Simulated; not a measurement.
# Charge state 0 of V_Zn-H2 in ZnO (P6_3mc), part 2 of 2

How does the lattice of ZnO (P6_3mc) respond to V_Zn-H2 at charge 0, and which states lie at the filling edge? The model is a cell of 96 host atoms with 1 Zn taken out and 2 H put in.

Plane-wave PAW DFT, PBE; relaxation and single points of a defect supercell.

So far. Step 2 (Relaxation, PBE): Neighbours of the added atoms: H96: O12 0.98, H97 2.00, Zn30 2.45 Å; H97: O57 0.98, H96 2.00, Zn52 2.45 Å.

**3. Levels and charges at this geometry**

Level of this step: plane-wave PAW DFT, PBE; single point of a neutral defect supercell on the structure relaxed with PBE.

This run also reports how far each state near the gap is spread, and the spin density at the nuclei.

Input file q0_M2.point/input.yaml:

```yaml
crystal:
  checkpoint: "../q0_M2.relax_smeared.run"
  host: checkpoint
basis:
  ecutwfc: 420
  xc_grid: 2
hamiltonian:
  xc: pbe
kpoints:
  mp_grid: { grid: [1, 1, 1] }
magnetization:
  spin_polarized: true
  initial_magnetization: 2
  spin_locking: { lock_magnetization: hard }
scf:
  occupations: { method: fermi_dirac, width: 0.01 }
  max_iter: 80
output:
  forces: true
  eigenvalues: true
  charged_corrections:
    epsilon: [5.21, 5.21, 5.27]
    static_epsilon: [10.55, 10.55, 11.59]
    defect_position: [0.5, 0.333333, 0.499225]
  eigenstates: { localisation: true }
  populations: true
  efg: {}
  band_densities: [{ bands: [v1, v1] }, { bands: [c1, c1] }]
  write_density: true
  write_potential: true
  volumetric_format: npy
checkpoint:
  read: "../q0_M2.relax_smeared.run"
  write: "../q0_M2.point.run"
  compress: false
  write_wavefunctions: false
  write_every: 100000
```

Command:

```sh
> dft run input.yaml --threads 4 --pin off --max-ram 14131MiB --backend cpu --events-out ev --progress --plain --runs-dir out
```

Numbers of over 12 decimals in the logs are rounded to 6 here.

Output:

```text
[...]
crystal.checkpoint: the structure is that of <dir>, a `relax` run, at its step 6: its result, under pbe at a charge of 0 e; 97 atoms read, 0 with a starting moment; crystal.structure_sha256 for this input is
[...]
Crystal: 97 atoms, lattice volume = 1183.109 Å³
Basis set: ecut = 420 eV, 23045 PW (Γ), exchange–correlation on 160×160×144 points (8 copies of the dense FFT grid, shifted against one another)
Bands: 525, of which v1, the nominal top of the filled ones, is band 427 counted from 1 (426 counted from 0)
Symmetry: 1 space group operations
[...]
k-points: 1
[...]
Stability of the state it starts from, as read at its close in the collinear treatment: not read negative (Ritz values of 1 − χ₀K, real part plus size of imaginary part, from 1.1 to 1.4, by its mixing steps under no symmetry); [...]
Starting moments: Σ|m| = 2 μB on 97 of 97 sites; this step starts from the density that it was given
[...]
SCF iter   1: F=—  HF=-183279.236490 eV  |F-HF|=—  |Δ(HF+E_count)|=         —  Δρ=5.75e-7 (↑5.56e-7 ↓5.75e-7)  dr2=6.62e-8  dr2_m=2.29e-11  M=2.000 μB ∫|m|=2.005 μB  β_m=0.30  ethr=2.45e-11  ⟨swp⟩=3.0  Hψ=2604  notcnv=0
[...]
spin=Collinear: Kerker preconditioning applied to the charge; magnetization (m = ρ↑ − ρ↓) channel mixes plain (no charge-response kernel on spin).
SCF iter   2: F=-183279.236490 eV  HF=-183279.236490 eV  |F-HF|=4.17e-8  |Δ(HF+E_count)|=   3.78e-9  Δρ=3.58e-7 (↑3.53e-7 ↓3.58e-7)  dr2=5.18e-8  dr2_m=2.76e-11  M=2.000 μB ∫|m|=2.005 μB  ethr=7.75e-12  ⟨swp⟩=8.0  Hψ=6669  notcnv=0
SCF 1 converged in 2 iterations: F = -183279.236490 eV  dr2 = 5.18e-8
[...]
SCF converged after 2 iterations
[...]
Magnetization: 2.0000 μB (428.0000 up, 426.0000 down)
Absolute magnetization: 2.0058 μB (∫|ρ↑−ρ↓|, with the PAW one-centre terms)
[...]
Per-site moments (μB) at R_I (Å): [(0.00639363, 0.822985), (0.00598092, 0.821699), (0.00550871, 0.812652), [... 94 left out ...]
Free energy (F): -183279.236490 eV
[...]
Internal energy: -183279.223037 eV  (E = F + TS)
E sigma→0 (E₀):  -183279.229764 eV
Entropy (-TS):   -0.013452 eV (-0.139 meV/atom)
Fermi energy:    6.951391 (↑ 8.614712, ↓ 6.573662) eV
[...]
--- Forces (eV/Å), atoms counted from 1 ---
  atom   1  Zn    -0.00042148    -0.00030041    -0.00020195
  atom   2  Zn     0.00015030    -0.00081301     0.00001805
  [... 9 atoms left out ...]
  atom  12  O      0.00078911     0.00108043    -0.00044295
  [... 44 atoms left out ...]
  atom  57  O     -0.00075989     0.00163119    -0.00067832
  [... 8 atoms left out ...]
  atom  66  O     -0.00038594     0.00002073    -0.00058562
  [... 6 atoms left out ...]
  atom  73  Zn     0.00014698     0.00141048    -0.00040572
  [... 2 atoms left out ...]
  atom  76  Zn    -0.00015051     0.00126387    -0.00027242
  atom  77  Zn     0.00058794     0.00104267    -0.00023645
  [... 4 atoms left out ...]
  atom  82  O     -0.00039826     0.00093566    -0.00194092
  [... 2 atoms left out ...]
  atom  85  Zn     0.00035216     0.00092188     0.00055359
  [... 10 atoms left out ...]
  atom  96  H      0.00083543    -0.00255188     0.00079987
  atom  97  H      0.00001665    -0.00276180     0.00224082
  max |Σ_I F_I| component: 8.90e-5 eV/Å
--- PAW observables at the nuclei: V_zz in 10²¹ V/m², potentials from the cell's mean, atoms counted from 1 ---
  [... 22 lines on atoms farther from the defect left out ...]
  atom  12  O  V_zz =    +9.344708   η = 0.0212   by run symmetry: allowed
            electrostatic potential = -622.155469 V   contact ρ = 2156.278933 e/Å³   contact ρ_s (e/Å³): all electrons +0.377397, valence +0.372748
  [... 88 lines on atoms farther from the defect left out ...]
  atom  57  O  V_zz =    +9.345000   η = 0.0207   by run symmetry: allowed
[...]
atom  66  O  V_zz =    -4.691326   η = 0.0336   by run symmetry: allowed
[...]
atom  73  Zn V_zz =    -2.793874   η = 0.1611   by run symmetry: allowed
[...]
atom  76  Zn V_zz =    -3.111074   η = 0.1386   by run symmetry: allowed
[...]
atom  77  Zn V_zz =    -3.109685   η = 0.1385   by run symmetry: allowed
[...]
atom  82  O  V_zz =    -3.439719   η = 0.1392   by run symmetry: allowed
[...]
atom  85  Zn V_zz =    -3.336536   η = 0.4167   by run symmetry: allowed
[...]
atom  96  H  V_zz =    +3.769461   η = 0.0338   by run symmetry: allowed
[...]
atom  97  H  V_zz =    +3.770255   η = 0.0338   by run symmetry: allowed
[...]
--- Band table (eV) ---
[...]
--- Löwdin populations: 97 sites ---
  site symbol       q [e]    m [muB]
     0     Zn     10.5871     0.0185
     1     Zn     10.5872     0.0184
  [... 9 atoms left out ...]
    11      O      6.9885     0.0076
  [... 44 atoms left out ...]
    56      O      6.9885     0.0076
  [... 8 atoms left out ...]
    65      O      7.2094     0.0561
  [... 6 atoms left out ...]
    72     Zn     10.5824     0.0206
  [... 2 atoms left out ...]
    75     Zn     10.5826     0.0200
    76     Zn     10.5825     0.0200
  [... 4 atoms left out ...]
    81      O      7.2065     0.0654
  [... 2 atoms left out ...]
    84     Zn     10.5813     0.0212
  [... 10 atoms left out ...]
    95      H      0.6254     0.0042
    96      H      0.6254     0.0042
  spilling = 0.009516 (of n_electrons = 854.000000)
--- Band densities, each state counted as filled ---
  window                                       electrons  max residual (eV)  cut levels
  bands: [v1, v1]                    1.000000 + 1.000000             7.2e-9           0
  bands: [c1, c1]                    1.000000 + 1.000000             7.3e-6           0
```

The job ended after 49 s (4 threads of Arm Neoverse V2, shared host; peak memory 3 GiB).

States next to the filling edge at the first k-point, on the run's own zero (eigenstates.tsv). The participation number counts the atoms that a state is spread over, of 97; bands count from 0.

```csv
spin,band,energy (eV),occupation,participation,largest share on,share
down,421,6.237,1.00,40.6,O66,0.10
down,422,6.237,1.00,40.1,O66,0.07
down,423,6.279,1.00,19.4,O82,0.20
down,424,6.506,1.00,55.6,O66,0.06
down,425,6.569,0.61,74.2,O66,0.03
down,426,6.578,0.39,60.2,O82,0.06
down,427,7.368,0.00,95.3,Zn2,0.01
down,428,9.941,0.00,80.9,Zn3,0.02
down,429,9.978,0.00,81.4,Zn63,0.02
down,430,10.280,0.00,59.9,Zn14,0.04
down,431,10.288,0.00,62.1,Zn1,0.03
up,422,6.205,1.00,40.4,O66,0.06
up,423,6.226,1.00,31.6,O82,0.13
up,424,6.483,1.00,58.2,O66,0.05
up,425,6.531,1.00,71.1,O82,0.04
up,426,6.536,1.00,75.3,O66,0.02
up,427,7.325,1.00,95.3,Zn2,0.01
up,428,9.905,0.00,80.9,Zn3,0.02
up,429,9.942,0.00,81.4,Zn63,0.02
up,430,10.238,0.00,59.9,Zn14,0.04
up,431,10.245,0.00,62.7,Zn1,0.03
up,432,10.271,0.00,63.2,Zn30,0.03
```

Valence electrons by atom (Löwdin), nearest atoms first, with the excess over far atoms of the same element, which can also hold differences between inequivalent host sites (the log counts sites from 0):

| atom | distance from the centre (Å) | electrons | excess |
| --- | --- | --- | --- |
| H96 | 1.10 | 0.625 | - |
| H97 | 1.10 | 0.625 | - |
| O82 | 2.00 | 7.207 | -0.036 |
| O66 | 2.00 | 7.209 | -0.033 |
| O12 | 2.05 | 6.988 | -0.254 |
| O57 | 2.06 | 6.988 | -0.254 |
| Zn85 | 3.14 | 10.581 | -0.006 |
| Zn76 | 3.21 | 10.583 | -0.005 |

The largest moments in the atoms' spheres: O82 0.05, O66 0.04, O92 0.02, O91 0.02, O94 0.02, O24 0.02 μB.

Isotropic hyperfine couplings from the contact spin densities (Fermi contact term with core polarisation, no dipolar part), the largest:

```
atom  isotope  distance from the centre (Å)  contact spin density (e/Å³)  A (MHz)
 O23      17O                          6.02                        0.440    -19.7
 O11      17O                          3.83                        0.438    -19.7
 O19      17O                          6.03                        0.437    -19.6
 O90      17O                          6.02                        0.437    -19.6
 O67      17O                          3.86                        0.436    -19.6
 O45      17O                          3.86                        0.436    -19.6
 O56      17O                          7.33                        0.436    -19.6
 O32      17O                          7.33                        0.436    -19.6
 O22      17O                          6.85                        0.435    -19.5
 O48      17O                          6.85                        0.435    -19.5
```

Spin density in the ac plane at fractional y = 0.333, through the centre, with atoms of Zn and O and H within 0.45 Å of it.

Ten even steps from '0' (0.000 e/Å³) to '9' (0.065 e/Å³), each cell a mean:
```
10000000023200011000000001210000
00000000024420000000000001331000
00000000000000000000000000000000
00000000000000000000000000000000
00000000000000000000000000000000
00000000013300010000000000220000
21000000002200166200000000110002
42000000000000169500000000000013
00000000000000013200000000000000
00000000000000000000000000000000
00000000000000000000000000000000
10000000000000000000000000000000
00000000001000000000000000110000
00000000001100000000000001231000
00000000000000000000000000000000
00000000000000000000000000000000
00000000000000000000000000000000
00000000000000000000000000110000
11000000000000011000000000000002
32000000000000023200000000000002
00000000000000000000000000000000
00000000000000000000000000000000
00000000000000000000000000000000
20000000000000012000000000000001
```
Columns run along a (11.4 Å), rows up along c (10.6 Å). Atoms in or near the plane, at fractional coordinates: Zn at (0.34, 0.24), Zn at (0.00, 0.50), O at (0.00, 0.19), O at (0.33, 0.44), Zn at (0.34, 0.75), Zn at (0.00, 0.00), O at (0.00, 0.69), O at (0.33, 0.94), Zn at (0.83, 0.25), O at (0.50, 0.19), O at (0.83, 0.44), Zn at (0.83, 0.75), Zn at (0.50, 0.99), O at (0.50, 0.69) and more.

Valence density in the ac plane at fractional y = 0.333, through the centre, with atoms of Zn and O and H within 0.45 Å of it. It is the smooth field of the valence electrons, not physical close to the nuclei.

Values in e/Å³, 13 rows by 16 columns, each cell a mean:
```
 6  0  0  0  1  5  1  4  7  0  0  0  1  5  1  3
 0  0  0  0  1  2  1  0  0  0  0  0  1  2  1  0
 0  0  0  0  1  6  1  0  0  0  0  0  1  7  1  0
 3  0  0  0  1 15  2  2  3  0  0  0  2 15  1  2
 3  0  0  0  0  0  0  2  3  0  0  0  0  0  0  2
 2  0  0  0  0  0  0  0  0  0  0  0  0  0  0  1
15  0  0  0  1  3  1  0  0  0  0  0  1  3  1  7
 1  0  0  0  1  5  1  0  0  0  0  0  1  5  1  0
 0  0  0  0  0  1  0  0  0  0  0  0  0  1  0  0
 1  0  0  0  2 17  2  1  1  0  0  0  2 19  2  1
 5  0  0  0  1  4  1  3  5  0  0  0  1  3  1  3
 1  0  0  0  0  0  0  1  1  0  0  0  0  0  0  1
11  0  0  0  0  1  0  5 10  0  0  0  0  1  0  6
```
Columns run along a (11.4 Å), rows up along c (10.6 Å). Atoms in or near the plane, at fractional coordinates: Zn at (0.34, 0.24), Zn at (0.00, 0.50), O at (0.00, 0.19), O at (0.33, 0.44), Zn at (0.34, 0.75), Zn at (0.00, 0.00), O at (0.00, 0.69), O at (0.33, 0.94), Zn at (0.83, 0.25), O at (0.50, 0.19), O at (0.83, 0.44), Zn at (0.83, 0.75), Zn at (0.50, 0.99), O at (0.50, 0.69) and more.

Electrostatic potential energy in the ac plane at fractional y = 0.333, through the centre, with atoms of Zn and O and H within 0.45 Å of it. With pseudopotentials it is smooth inside the atoms' cores, unlike the true potential.

Values in eV, 13 rows by 16 columns, each cell a mean:
```
-21   3  11  11  -5 -34  -4 -17 -24   2  11  11  -4 -34  -5 -15
  8  10  11  11   6  -8   7   8   7  10  11  11   6  -9   6   9
 10  11  11  10  -4 -22  -5  10  11  11  11   9  -6 -23  -4  10
-21   8  11  10 -10 -31 -12 -13 -19   9  11   9 -12 -30 -10 -13
-15   9  11  11   8   2   8  -7 -13  11  12  11   8   3   8  -7
-12   5  11  11  11  10  10  11  12  12  11  11  11  11   9  -7
-31  -2  10  10   2 -15 -16   5  10  10  11  11   5 -14   0 -25
 -3   8  11  11  -5 -29  -3   9  11  11  11  11  -1 -29  -1   0
 11  11  11  10   5  -3   6  11  11  11  11  11   4  -5   5  10
  0  10  10   9 -13 -33 -13   4   1  10  10   9 -14 -34 -12   3
-29   8  11  10  -3 -18  -3 -20 -30   8  11  10  -1 -15   0 -19
 -1  10  11  11  10   9  10   3  -1  10  11  11  10  10  10   3
-27   0  10  10  10   7   7 -20 -26   1  10  10  10   7   6 -22
```
Columns run along a (11.4 Å; values clipped at the 3rd and 97th percentile), rows up along c (10.6 Å). Atoms in or near the plane, at fractional coordinates: Zn at (0.34, 0.24), Zn at (0.00, 0.50), O at (0.00, 0.19), O at (0.33, 0.44), Zn at (0.34, 0.75), Zn at (0.00, 0.00), O at (0.00, 0.69), O at (0.33, 0.94), Zn at (0.83, 0.25), O at (0.50, 0.19), O at (0.83, 0.44), Zn at (0.83, 0.75), Zn at (0.50, 0.99), O at (0.50, 0.69) and more.

From the caveats of place-levels on the PBE run of this state at the zone centre alone, each cut to its opening words:

- charge 0 (2 μB): its only k-point is the zone centre, where a defect's energies can be off by tenths of an eV or more
- charge 0 (2 μB): its displacements don't fall off away from the defect: farther atoms stand 0.013 Å off the host's places
- charge 0 (2 μB): its moments are held at its close (magnetization.spin_locking), by a field of 0.375 eV a Bohr magneton, and its energy and levels are of the state that this [...]

**4. Summary of results**

```
charge                                                                 : 0
total moment                                                           : 2.00 μB, locked in the input
energy over the lowest state of this charge, uncorrected               : 0.74 eV
energy gained in the first finished relaxation of this state as set up : 1.78 eV, from the start as set up
largest displacement from the places given at the start                : 0.22 Å
atoms nearest to the centre                                            : H 1.10, H 1.10, O 2.00, O 2.00, O 2.05, O 2.06 Å
states at the filling edge                                             : filled in part
largest moment in an atom's sphere                                     : 0.05 μB on O82
```

**Reading.** At charge 0 the cell relaxes by 1.78 eV from its start (a figure that depends in part on that start) in its first finished relaxation; after the last one (PBE) atoms stand up to 0.22 Å from the places given at the start. place-levels (PBE) holds charge 0 at 0 μB (lowest) and 2 μB (0.74 eV over the lowest). Another run of this charge, with another spin or start, lies 0.74 eV lower under PBE at the zone centre alone, so this is not the ground state. The energy fell by 1.780 eV from the randomly displaced start; against the sites as typed, H96 ends farthest off, by 0.22 Å, once the mean shift is taken out. Under PBE at the zone centre alone, some levels at the filling edge are filled in part, under a smearing of 0.01 eV. Under PBE the spin or a carrier reads as spread out; as far as it is, those hyperfine couplings shrink as the cell grows and aren't those of a centre alone. Keep in mind: sampling at the zone centre alone can move energies of charged and open-shell states by tenths of an eV or more in cells of this size; PBE makes the gap too small and tends to spread out bound carriers.

[Logs are printed without paths, hosts, clocks, repeated set-up lines and the standing remarks that a program may print on its own settings, such as how far it seeks lower states.]

[Hosts, paths, dates, database ids (printed as entryN), source tags and the programs' standing remarks are cut or masked in the printed files.]

[A defect's name tells the site on which it was built; relaxed atoms can leave that site.]

[For some hosts the program warned that the k-mesh of the response run may be too coarse for force constants and the static dielectric constant; such warnings are not shown here.]
